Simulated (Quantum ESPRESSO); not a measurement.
# Ti K-edge XANES of TiPt (Pm-3m)

Aim: the near-edge shape at the Ti K edge of TiPt (Pm-3m), and what the core hole does to it.

Calculated with Quantum ESPRESSO 7.5; X-ray absorption near-edge structure, plane-wave PAW LDA, one-electron final states by a Lanczos continued fraction, without spin-orbit coupling.

Report form: the programs' logs are mostly left out.

## (1) Starting point

The structure is cubic, space group Pm-3m (No. 221). The conventional cell has a = 3.192 Å, b = 3.192 Å, c = 3.192 Å, α = 90.00°, β = 90.00°, γ = 90.00°. Nearest to Pt lie 8 Ti at 2.76 Å. Nearest to Ti lie 8 Pt at 2.76 Å. Farther neighbours are not listed.

Structure file:

```cif
data_structure
_symmetry_space_group_name_H-M 'P 1'
_symmetry_Int_Tables_number 1
_cell_length_a 3.1920
_cell_length_b 3.1920
_cell_length_c 3.1920
_cell_angle_alpha 90.000
_cell_angle_beta 90.000
_cell_angle_gamma 90.000
_cell_volume 32.52
loop_
_atom_site_label
_atom_site_type_symbol
_atom_site_fract_x
_atom_site_fract_y
_atom_site_fract_z
_atom_site_occupancy
Pt1 Pt 0.00000 0.00000 0.00000 1
Ti2 Ti 0.50000 0.50000 0.50000 1
```

## (2) Ground state of the crystal

A plain self-consistent run shows whether there is a gap, which decides the set-up of the core-hole run.

File scf.in:

```
&control
   calculation='scf', prefix='x', pseudo_dir='../pp', outdir='tmp', tprnfor=.true.
/
&system
   ibrav=0, nat=2, ntyp=2, nbnd=11
   ecutwfc=40, ecutrho=470
   occupations='smearing', smearing='mv', degauss=0.015
/
&electrons
   conv_thr=2.0e-08, electron_maxstep=120
   mixing_beta=0.5
/
ATOMIC_SPECIES
Pt 1.0 Pt.lda-n-kjpaw.UPF
Ti3 1.0 Ti.lda-nx-kjpaw.UPF
CELL_PARAMETERS angstrom
  3.19200000 0.00000000 0.00000000
  0.00000000 3.19200000 0.00000000
  0.00000000 0.00000000 3.19200000
ATOMIC_POSITIONS crystal
Pt   0.00000000 0.00000000 0.00000000
Ti3  0.50000000 0.50000000 0.50000000
K_POINTS automatic
8 8 8 0 0 0
```

File Pt.lda-n-kjpaw.ld1.in:

```
&input
   title='Pt', zed=78., rel=1, iswitch=3, dft='PZ',
   config='[Xe] 4f14 6s1 6p0 5d9'
/
&inputp
   file_pseudopw='Pt.lda-n-kjpaw.UPF', author='',
   lpaw=.true.,
   pseudotype=3,
   lloc=-1,
   rcloc=2.4,
   which_augfun='PSQ',
   rmatch_augfun_nc=.true.,
   nlcc=.true.,
   new_core_ps=.true.,
   rcore=1.8,
   tm=.true.,
   lgipaw_reconstruction=.true., use_paw_as_gipaw=.true.
/
6
6S  1  0  1.00  0.00  2.00  2.20  0.0
6S  1  0  0.00  4.40  2.00  2.20  0.0
6P  2  1  0.00  0.00  2.30  2.50  0.0
6P  2  1  0.00  6.40  2.30  2.50  0.0
5D  3  2  9.00  0.00  1.00  2.20  0.0
5D  3  2  0.00  0.80  1.00  2.20  0.0
```

File Ti.lda-nx-kjpaw.ld1.in:

```
&input
   title='Ti', zed=22., rel=1, iswitch=3, dft='PZ',
   config='[Ar] 4s2 4p0 3d2'
/
&inputp
   file_pseudopw='Ti.lda-nx-kjpaw.UPF', author='',
   lpaw=.true.,
   pseudotype=3,
   lloc=-1,
   rcloc=2.55,
   which_augfun='PSQ',
   rmatch_augfun_nc=.true.,
   nlcc=.true.,
   new_core_ps=.true.,
   rcore=1.3,
   tm=.true.,
   lgipaw_reconstruction=.true., use_paw_as_gipaw=.true.
/
6
4S  1  0  2.00  0.00  2.00  2.75  0.0
4S  1  0  0.00  3.00  2.00  2.75  0.0
4P  2  1  0.00  0.00  2.00  2.75  0.0
4P  2  1  0.00  3.00  2.00  2.75  0.0
3D  3  2  2.00  0.00  1.20  2.30  0.0
3D  3  2  0.00  0.30  1.20  2.30  0.0
```

On the command line:

```console
$ OMP_NUM_THREADS=1 mpirun --oversubscribe --bind-to none -np 4 pw.x -nk 4 -in scf.in > scf.out
```

Elapsed: 6.7 s, on 4 MPI ranks of Arm Neoverse V1, shared host; peak memory 0.09 GiB; 27 s of CPU time.

Absorbing atoms carry a label of their own (element plus a letter or digit), as the spectrum program needs them as separate species.

The mesh shows no gap, so the system is treated as a metal and the core electron is put at the Fermi level (neutral cell).

## (3) Spectrum without a core hole, Ti atom 2

This cheap baseline ignores the attraction of the hole: it shows the absorber's empty states as they are in the ground state.

The absorber has 8 Pt at 2.76 Å and 6 Ti at 3.19 Å (cube and octahedron, as in bcc, site symmetry m-3m).

File xspectra.in:

```
&input_xspectra
   calculation='xanes_dipole', edge='K'
   prefix='x', outdir='tmp', xiabs=2, xe0=12.5839
   xonly_plot=.false., x_save_file='xanes.sav'
   xniter=3000, xcheck_conv=20, xerror=0.005
   xcoordcrys=.false., xepsilon(1)=1, xepsilon(2)=0, xepsilon(3)=0
/
&plot
   xnepoint=413, xemin=-10, xemax=45, terminator=.true., cut_occ_states=.true.
   xgamma=0.4
/
&pseudos
   filecore='../Ti.wfc'
/
&cut_occ
   cut_desmooth=0.1, cut_stepl=0.05, cut_stepu=0.05, cut_ierror=1e-5
/
7 7 7 0 0 0
```

On the command line:

```console
$ OMP_NUM_THREADS=1 mpirun --oversubscribe --bind-to none -np 4 xspectra.x -nk 4 -in xspectra.in > xspectra.out
```

It took 8.4 s on 4 MPI ranks; peak memory 0.08 GiB.

The Ti K spectrum, Ti atom 2, no core hole (energy from the energy zero of the input (xe0, at the border of filled and empty states); intensity scaled to a mean of 1 over the first 20 eV; the points at xe0, where the cut of filled states can leave a spike, are interpolated):

```csv
E (eV),intensity
-2.0,0.03
-1.0,0.06
0.0,0.27
1.0,0.32
2.0,0.23
3.0,0.36
4.0,0.47
5.0,0.49
6.0,0.43
7.0,0.64
8.0,0.58
9.0,0.95
10.0,1.05
11.0,1.34
12.0,1.10
13.0,1.65
14.0,1.36
15.0,1.41
16.0,1.51
17.0,2.59
18.0,1.62
19.0,1.23
20.0,0.71
21.0,1.02
22.0,1.50
23.0,1.13
24.0,1.04
25.0,1.22
26.0,0.97
27.0,0.67
28.0,0.92
29.0,1.13
30.0,0.98
31.0,1.32
32.0,1.04
```

Main maxima below 30 eV (height): 0.5 eV (0.43), 5.5 eV (0.56), 7.5 eV (0.81), 11.4 eV (1.38), 13.2 eV (1.87), 15.4 eV (1.63), 17.0 eV (2.62), 18.2 eV (1.70) and 21.9 eV (1.59). A K edge sees empty p states. The weak features of the first eV are p character mixed into the empty d bands; the main 4p edge lies above them.

## (4) Another broadening

The final state's lifetime shortens with energy, so measured features broaden above the edge; the saved Lanczos coefficients are redrawn with a width that grows.

File xspectra_plot.in:

```
&input_xspectra
   calculation='xanes_dipole', edge='K'
   prefix='x', outdir='tmp', xiabs=2, xe0=12.5839
   xonly_plot=.true., x_save_file='xanes.sav'
   xniter=3000, xcheck_conv=20, xerror=0.005
   xcoordcrys=.false., xepsilon(1)=1, xepsilon(2)=0, xepsilon(3)=0
/
&plot
   xnepoint=413, xemin=-10, xemax=45, terminator=.true., cut_occ_states=.true.
   gamma_mode='variable', gamma_energy(1)=4, gamma_energy(2)=25, gamma_value(1)=0.47, gamma_value(2)=4
/
&pseudos
   filecore='../Ti.wfc'
/
&cut_occ
   cut_desmooth=0.1, cut_stepl=0.05, cut_stepu=0.05, cut_ierror=1e-5
/
7 7 7 0 0 0
```

On the command line:

```console
$ OMP_NUM_THREADS=1 xspectra.x -in xspectra_plot.in > xspectra_plot.out
```

It took 3 s on 1 MPI rank; peak memory 0.06 GiB.

With a Lorentzian half width 0.47 eV up to 4 eV, rising linearly to 4 eV at 25 eV, the maxima are 0.5 eV (0.44) and 16.3 eV (1.57).

## (5) Supercell without a hole, the energy reference

The photon energy needs a difference of total energies, so the cell and mesh of the coming hole run are first run without a hole.

File scf.in:

```
&control
   calculation='scf', prefix='x', pseudo_dir='../pp', outdir='tmp', tprnfor=.true.
/
&system
   ibrav=0, nat=8, ntyp=2, nbnd=34
   ecutwfc=40, ecutrho=470
   occupations='smearing', smearing='mv', degauss=0.015
/
&electrons
   conv_thr=8.0e-08, electron_maxstep=120
   mixing_beta=0.5
/
ATOMIC_SPECIES
Pt 1.0 Pt.lda-n-kjpaw.UPF
Ti 1.0 Ti.lda-nx-kjpaw.UPF
CELL_PARAMETERS angstrom
  3.19200000 3.19200000 3.19200000
  -3.19200000 3.19200000 -3.19200000
  -3.19200000 3.19200000 3.19200000
ATOMIC_POSITIONS crystal
Pt   0.00000000 0.00000000 0.00000000
Pt   0.50000000 0.50000000 0.00000000
Pt   0.00000000 0.50000000 0.50000000
Pt   0.50000000 0.00000000 0.50000000
Ti   0.50000000 0.00000000 0.00000000
Ti   0.00000000 0.50000000 0.00000000
Ti   0.50000000 0.50000000 0.50000000
Ti   0.00000000 0.00000000 0.50000000
K_POINTS automatic
6 6 6 0 0 0
```

On the command line:

```console
$ OMP_NUM_THREADS=1 mpirun --oversubscribe --bind-to none -np 4 pw.x -nk 4 -in scf.in > scf.out
```

Run time: 55 s. Hardware: 4 MPI ranks; peak memory 0.24 GiB.

Reference energy: -2095883.342 eV with the cores included.

## (6) The atom with a core hole

The final state has one core electron fewer, so a PAW data set is made for an atom with that hole.

File Ti.lda-nx-kjpaw-1sch.ld1.in:

```
&input
   title='Ti', zed=22., rel=1, iswitch=3, dft='PZ',
   config='1s1 2s2 2p6 3s2 3p6 4s2 4p0 3d3'
/
&inputp
   file_pseudopw='Ti.lda-nx-kjpaw-1sch.UPF', author='',
   lpaw=.true.,
   pseudotype=3,
   lloc=-1,
   rcloc=2.55,
   which_augfun='PSQ',
   rmatch_augfun_nc=.true.,
   nlcc=.true.,
   new_core_ps=.true.,
   rcore=1.3,
   tm=.true.,
   zval=5,
   lgipaw_reconstruction=.true., use_paw_as_gipaw=.true.
/
6
4S  1  0  2.00  0.00  2.00  2.75  0.0
4S  1  0  0.00  3.00  2.00  2.75  0.0
4P  2  1  0.00  0.00  2.00  2.75  0.0
4P  2  1  0.00  3.00  2.00  2.75  0.0
3D  3  2  3.00  0.00  1.20  2.30  0.0
3D  3  2  0.00  0.30  1.20  2.30  0.0
```

On the command line:

```console
$ ld1.x < Ti.lda-nx-kjpaw-1sch.ld1.in > Ti.lda-nx-kjpaw-1sch.ld1.out
```

Run time: 0.74 s. Hardware: 1 MPI rank; peak memory 0.16 GiB.

Removing the core electron and adding it to the valence shell costs the free atom 4972.0 eV.

## (7) Supercell with XCH, Ti atom 2

The holes are 5.5 Å apart. The excited electron is kept in the cell, where it fills the lowest empty states and screens the hole.

scf.in, as its differences from that of step 5:

```diff
@@ -4,3 +4,3 @@
 &system
-   ibrav=0, nat=8, ntyp=2, nbnd=34
+   ibrav=0, nat=8, ntyp=3, nbnd=35
    ecutwfc=40, ecutrho=470
@@ -14,2 +14,3 @@
 Pt 1.0 Pt.lda-n-kjpaw.UPF
+Ti0 1.0 Ti.lda-nx-kjpaw-1sch.UPF
 Ti 1.0 Ti.lda-nx-kjpaw.UPF
@@ -24,3 +25,3 @@
 Pt   0.50000000 0.00000000 0.50000000
-Ti   0.50000000 0.00000000 0.00000000
+Ti0  0.50000000 0.00000000 0.00000000
 Ti   0.00000000 0.50000000 0.00000000
```

On the command line:

```console
$ OMP_NUM_THREADS=1 mpirun --oversubscribe --bind-to none -np 4 pw.x -nk 4 -in scf.in > scf.out
```

It took 96 s on 4 MPI ranks; peak memory 0.26 GiB; 6.4 min of CPU time.

Energy with the hole: -2090911.812 eV, cores included.

## (8) Spectrum with XCH, Ti atom 2

The Lanczos recursion gives the spectrum without computing empty bands; each polarisation needs a run of its own on the full k mesh. xe0 is set between filled and empty states, and states below it are cut, here at the Fermi level, which holds the excited electron. The file of filecore holds the core orbital, taken from the hole-free data set.

xspectra.in, as its differences from that of step 3:

```diff
@@ -2,3 +2,3 @@
    calculation='xanes_dipole', edge='K'
-   prefix='x', outdir='tmp', xiabs=2, xe0=12.5839
+   prefix='x', outdir='tmp', xiabs=2, xe0=12.4822
    xonly_plot=.false., x_save_file='xanes.sav'
@@ -17,2 +17,2 @@
 /
-7 7 7 0 0 0
+5 5 5 0 0 0
```

On the command line:

```console
$ OMP_NUM_THREADS=1 mpirun --oversubscribe --bind-to none -np 4 xspectra.x -nk 4 -in xspectra.in > xspectra.out
```

It took 52 s on 4 MPI ranks; peak memory 0.21 GiB.

The Ti K spectrum, Ti atom 2, excited-electron core hole (neutral cell) (energy from the energy zero of the input (xe0, at the border of filled and empty states); intensity scaled to a mean of 1 over the first 20 eV; the points at xe0, where the cut of filled states can leave a spike, are interpolated):

```csv
E (eV),intensity
-2.0,0.03
-1.0,0.06
0.0,0.24
1.0,0.25
2.0,0.18
3.0,0.36
4.0,0.47
5.0,0.45
6.0,0.53
7.0,0.65
8.0,0.62
9.0,0.91
10.0,1.06
11.0,1.21
12.0,1.28
13.0,1.63
14.0,1.37
15.0,1.37
16.0,1.96
17.0,1.95
18.0,1.35
19.0,1.36
20.0,0.91
21.0,0.87
22.0,1.37
23.0,1.04
24.0,1.28
25.0,1.01
26.0,0.96
27.0,0.74
28.0,0.89
29.0,1.12
30.0,1.45
31.0,1.18
32.0,0.94
```

Main maxima below 30 eV (height): 0.5 eV (0.36), 4.6 eV (0.52), 5.8 eV (0.58), 13.1 eV (1.65), 15.6 eV (2.08), 16.6 eV (2.28), 18.6 eV (1.60), 24.3 eV (1.49) and 29.8 eV (1.50). 

The total-energy difference is 4971.53 eV. One term is added: -22.68 eV, since the hole is spin-paired here and a spin-polarised one costs that much less in the free atom (computed apart). The photon energy is then 4948.85 eV. The tabulated edge of the element is 4966 eV. The functional leaves an error in such absolute values: in the free atom LDA prices this hole 13.2 eV below PBE (computed apart), and PBE is itself good to a few eV.

## (9) Another broadening

xspectra_plot.in, as its differences from that of step 4:

```diff
@@ -2,3 +2,3 @@
    calculation='xanes_dipole', edge='K'
-   prefix='x', outdir='tmp', xiabs=2, xe0=12.5839
+   prefix='x', outdir='tmp', xiabs=2, xe0=12.4822
    xonly_plot=.true., x_save_file='xanes.sav'
@@ -17,2 +17,2 @@
 /
-7 7 7 0 0 0
+5 5 5 0 0 0
```

On the command line:

```console
$ OMP_NUM_THREADS=1 xspectra.x -in xspectra_plot.in > xspectra_plot.out
```

Elapsed: 1.7 s, on 1 MPI rank; peak memory 0.05 GiB.

With a Lorentzian half width 0.47 eV up to 4 eV, rising linearly to 4 eV at 25 eV, the maxima are 0.5 eV (0.38) and 16.0 eV (1.57).

## (10) Quadrupole spectrum with XCH, Ti atom 2

Pre-edge features of transition metals can come from s→d transitions, which the dipole operator misses, so the quadrupole term is computed on the same field.

Changed against the first core-hole run: operator from dipole to quadrupole.

File xspectra.in:

```
&input_xspectra
   calculation='xanes_quadrupole', edge='K'
   prefix='x', outdir='tmp', xiabs=2, xe0=12.4822
   xonly_plot=.false., x_save_file='xanes.sav'
   xniter=3000, xcheck_conv=20, xerror=0.005
   xcoordcrys=.false., xepsilon(1)=1, xepsilon(2)=0, xepsilon(3)=0
   xkvec(1)=0, xkvec(2)=1, xkvec(3)=0
/
&plot
   xnepoint=226, xemin=-8, xemax=22, terminator=.true., cut_occ_states=.true.
   xgamma=0.4
/
&pseudos
   filecore='../Ti.wfc'
/
&cut_occ
   cut_desmooth=0.1, cut_stepl=0.05, cut_stepu=0.05, cut_ierror=1e-5
/
5 5 5 0 0 0
```

On the command line:

```console
$ OMP_NUM_THREADS=1 mpirun --oversubscribe --bind-to none -np 4 xspectra.x -nk 4 -in xspectra.in > xspectra.out
```

Wall time 68 s (4 MPI ranks); peak memory 0.21 GiB.

Dipole and quadrupole parts on one scale (eps x, k y):

```csv
E (eV),dipole,quadrupole × 20
-3.0,0.02,0.01
-2.0,0.03,0.01
-1.0,0.06,0.03
0.0,0.24,0.15
1.0,0.25,0.20
2.0,0.18,0.15
3.0,0.36,0.06
4.0,0.47,0.04
5.0,0.45,0.03
6.0,0.53,0.04
7.0,0.65,0.04
8.0,0.62,0.03
9.0,0.91,0.03
10.0,1.06,0.02
11.0,1.21,0.02
12.0,1.28,0.02
13.0,1.63,0.02
14.0,1.37,0.02
15.0,1.37,0.01
16.0,1.96,0.01
17.0,1.95,0.01
18.0,1.35,0.01
19.0,1.36,0.01
20.0,0.91,0.01
21.0,0.87,0.03
22.0,1.37,0.03
```

## (11) Supercell with FCH, Ti atom 2

The holes are 5.5 Å apart. The excited electron is left out and a uniform background balances the charge.

Changed against the first core-hole run: core hole to FCH.

scf.in, as its differences from that of step 7:

```diff
@@ -4,5 +4,6 @@
 &system
-   ibrav=0, nat=8, ntyp=3, nbnd=35
+   ibrav=0, nat=8, ntyp=3, nbnd=34
    ecutwfc=40, ecutrho=470
    occupations='smearing', smearing='mv', degauss=0.015
+   tot_charge=1
 /
```

On the command line:

```console
$ OMP_NUM_THREADS=1 mpirun --oversubscribe --bind-to none -np 4 pw.x -nk 4 -in scf.in > scf.out
```

Elapsed: 86 s, on 4 MPI ranks; peak memory 0.26 GiB; 5.7 min of CPU time.

Energy with the hole: -2090924.208 eV, cores included.

## (12) Spectrum with FCH, Ti atom 2

Changed against the first core-hole run: core hole to FCH.

File xspectra.in:

```
&input_xspectra
   calculation='xanes_dipole', edge='K'
   prefix='x', outdir='tmp', xiabs=2, xe0=12.3135
   xonly_plot=.false., x_save_file='xanes.sav'
   xniter=3000, xcheck_conv=20, xerror=0.005
   xcoordcrys=.false., xepsilon(1)=1, xepsilon(2)=0, xepsilon(3)=0
/
&plot
   xnepoint=413, xemin=-10, xemax=45, terminator=.true., cut_occ_states=.true.
   xgamma=0.4
/
&pseudos
   filecore='../Ti.wfc'
/
&cut_occ
   cut_desmooth=0.1, cut_stepl=0.05, cut_stepu=0.05, cut_ierror=1e-5
/
5 5 5 0 0 0
```

On the command line:

```console
$ OMP_NUM_THREADS=1 mpirun --oversubscribe --bind-to none -np 4 xspectra.x -nk 4 -in xspectra.in > xspectra.out
```

Wall time 51 s (4 MPI ranks); peak memory 0.2 GiB; 3.4 min of CPU time.

```csv
E (eV),first run,this run
-2.0,0.03,0.03
-1.0,0.06,0.06
0.0,0.24,0.25
1.0,0.25,0.28
2.0,0.18,0.18
3.0,0.36,0.35
4.0,0.47,0.48
5.0,0.45,0.47
6.0,0.53,0.57
7.0,0.65,0.56
8.0,0.62,0.62
9.0,0.91,0.97
10.0,1.06,0.98
11.0,1.21,1.35
12.0,1.28,1.26
13.0,1.63,1.54
14.0,1.37,1.42
15.0,1.37,1.25
16.0,1.96,2.06
17.0,1.95,2.18
18.0,1.35,1.52
19.0,1.36,1.52
20.0,0.91,0.90
21.0,0.87,0.77
22.0,1.37,1.20
23.0,1.04,1.14
24.0,1.28,1.12
25.0,1.01,1.20
26.0,0.96,0.92
27.0,0.74,0.78
28.0,0.89,0.87
29.0,1.12,1.15
30.0,1.45,1.49
31.0,1.18,1.08
32.0,0.94,0.95
```

The scaled spectrum changes by 8 % r.m.s. The highest intensity below 24 eV goes from 16.6 eV (2.28) to 16.8 eV (2.29).

The photon energy of the zero moves by -0.08 eV.

## (13) The atom with a core hole

The transition-state run needs a data set with half a core electron removed.

File Ti.lda-nx-kjpaw-1shch.ld1.in:

```
&input
   title='Ti', zed=22., rel=1, iswitch=3, dft='PZ',
   config='1s1.5 2s2 2p6 3s2 3p6 4s2 4p0 3d2.5'
/
&inputp
   file_pseudopw='Ti.lda-nx-kjpaw-1shch.UPF', author='',
   lpaw=.true.,
   pseudotype=3,
   lloc=-1,
   rcloc=2.55,
   which_augfun='PSQ',
   rmatch_augfun_nc=.true.,
   nlcc=.true.,
   new_core_ps=.true.,
   rcore=1.3,
   tm=.true.,
   zval=4.5,
   lgipaw_reconstruction=.true., use_paw_as_gipaw=.true.
/
6
4S  1  0  2.00  0.00  2.00  2.75  0.0
4S  1  0  0.00  3.00  2.00  2.75  0.0
4P  2  1  0.00  0.00  2.00  2.75  0.0
4P  2  1  0.00  3.00  2.00  2.75  0.0
3D  3  2  2.50  0.00  1.20  2.30  0.0
3D  3  2  0.00  0.30  1.20  2.30  0.0
```

On the command line:

```console
$ ld1.x < Ti.lda-nx-kjpaw-1shch.ld1.in > Ti.lda-nx-kjpaw-1shch.ld1.out
```

The job ended after 0.73 s (1 MPI rank; peak memory 0.16 GiB).

## (14) Supercell with HCH, Ti atom 2

The holes are 5.5 Å apart. Half a hole is Slater's transition state, a compromise that weakens the attraction.

Changed against the first core-hole run: core hole from full to half.

scf.in, as its differences from that of step 11:

```diff
@@ -7,3 +7,3 @@
    occupations='smearing', smearing='mv', degauss=0.015
-   tot_charge=1
+   tot_charge=0.5
 /
@@ -15,3 +15,3 @@
 Pt 1.0 Pt.lda-n-kjpaw.UPF
-Ti0 1.0 Ti.lda-nx-kjpaw-1sch.UPF
+Ti0 1.0 Ti.lda-nx-kjpaw-1shch.UPF
 Ti 1.0 Ti.lda-nx-kjpaw.UPF
```

On the command line:

```console
$ OMP_NUM_THREADS=1 mpirun --oversubscribe --bind-to none -np 4 pw.x -nk 4 -in scf.in > scf.out
```

The job ended after 54 s (4 MPI ranks; peak memory 0.25 GiB; 3.6 min of CPU time).

Energy with the hole: -2093434.028 eV, cores included.

## (15) Spectrum with HCH, Ti atom 2

Changed against the first core-hole run: core hole from full to half.

xspectra.in, as its differences from that of step 12:

```diff
@@ -2,3 +2,3 @@
    calculation='xanes_dipole', edge='K'
-   prefix='x', outdir='tmp', xiabs=2, xe0=12.3135
+   prefix='x', outdir='tmp', xiabs=2, xe0=12.4455
    xonly_plot=.false., x_save_file='xanes.sav'
```

On the command line:

```console
$ OMP_NUM_THREADS=1 mpirun --oversubscribe --bind-to none -np 4 xspectra.x -nk 4 -in xspectra.in > xspectra.out
```

The job ended after 50 s (4 MPI ranks; peak memory 0.21 GiB; 3.3 min of CPU time).

```csv
E (eV),first run,this run
-2.0,0.03,0.03
-1.0,0.06,0.06
0.0,0.24,0.26
1.0,0.25,0.29
2.0,0.18,0.20
3.0,0.36,0.36
4.0,0.47,0.47
5.0,0.45,0.46
6.0,0.53,0.57
7.0,0.65,0.60
8.0,0.62,0.62
9.0,0.91,0.93
10.0,1.06,1.00
11.0,1.21,1.28
12.0,1.28,1.25
13.0,1.63,1.57
14.0,1.37,1.40
15.0,1.37,1.27
16.0,1.96,1.97
17.0,1.95,2.09
18.0,1.35,1.48
19.0,1.36,1.47
20.0,0.91,0.92
21.0,0.87,0.82
22.0,1.37,1.27
23.0,1.04,1.09
24.0,1.28,1.18
25.0,1.01,1.10
26.0,0.96,0.94
27.0,0.74,0.76
28.0,0.89,0.86
29.0,1.12,1.12
30.0,1.45,1.46
31.0,1.18,1.10
32.0,0.94,0.92
```

Against the first run the r.m.s. difference is 5 %. The highest intensity below 24 eV goes from 16.6 eV (2.28) to 16.7 eV (2.29).

## (16) Cell without a hole, the energy reference

The cell and mesh change for the next run, so it gets a reference energy of its own.

File scf.in:

```
&control
   calculation='scf', prefix='x', pseudo_dir='../pp', outdir='tmp', tprnfor=.true.
/
&system
   ibrav=0, nat=2, ntyp=2, nbnd=11
   ecutwfc=40, ecutrho=470
   occupations='smearing', smearing='mv', degauss=0.015
/
&electrons
   conv_thr=2.0e-08, electron_maxstep=120
   mixing_beta=0.5
/
ATOMIC_SPECIES
Pt 1.0 Pt.lda-n-kjpaw.UPF
Ti 1.0 Ti.lda-nx-kjpaw.UPF
CELL_PARAMETERS angstrom
  3.19200000 0.00000000 0.00000000
  0.00000000 3.19200000 0.00000000
  0.00000000 0.00000000 3.19200000
ATOMIC_POSITIONS crystal
Pt   0.00000000 0.00000000 0.00000000
Ti   0.50000000 0.50000000 0.50000000
K_POINTS automatic
8 8 8 0 0 0
```

On the command line:

```console
$ OMP_NUM_THREADS=1 mpirun --oversubscribe --bind-to none -np 4 pw.x -nk 4 -in scf.in > scf.out
```

The job ended after 6.6 s (4 MPI ranks; peak memory 0.09 GiB).

## (17) Cell with XCH, Ti atom 2

A smaller cell brings the holes closer; here they are 3.2 Å apart.

Changed against the first core-hole run: supercell atoms from 8 to 2.

scf.in, as its differences from that of step 16:

```diff
@@ -4,3 +4,3 @@
 &system
-   ibrav=0, nat=2, ntyp=2, nbnd=11
+   ibrav=0, nat=2, ntyp=2, nbnd=12
    ecutwfc=40, ecutrho=470
@@ -14,3 +14,3 @@
 Pt 1.0 Pt.lda-n-kjpaw.UPF
-Ti 1.0 Ti.lda-nx-kjpaw.UPF
+Ti0 1.0 Ti.lda-nx-kjpaw-1sch.UPF
 CELL_PARAMETERS angstrom
@@ -21,3 +21,3 @@
 Pt   0.00000000 0.00000000 0.00000000
-Ti   0.50000000 0.50000000 0.50000000
+Ti0  0.50000000 0.50000000 0.50000000
 K_POINTS automatic
```

Wall time 7.1 s (4 MPI ranks); peak memory 0.09 GiB; 28 s of CPU time.

(Continued in part 2 of 2.)

[Logs are printed without paths, hosts, clocks, repeated set-up lines and the standing remarks that a program may print on its own settings, such as how far it seeks lower states.]

[Hosts, paths, dates, database ids (printed as entryN), source tags and the programs' standing remarks are cut or masked in the printed files.]

[Lists of maxima count a maximum above −3 eV only where it reaches 4 % of the highest in the window and stands out from its surroundings by 2 % of it (1.5 % where it reaches 55 %); shoulders and weaker maxima are passed over, and of the rest the first, up to two pre-edge ones and the few strongest are named.]
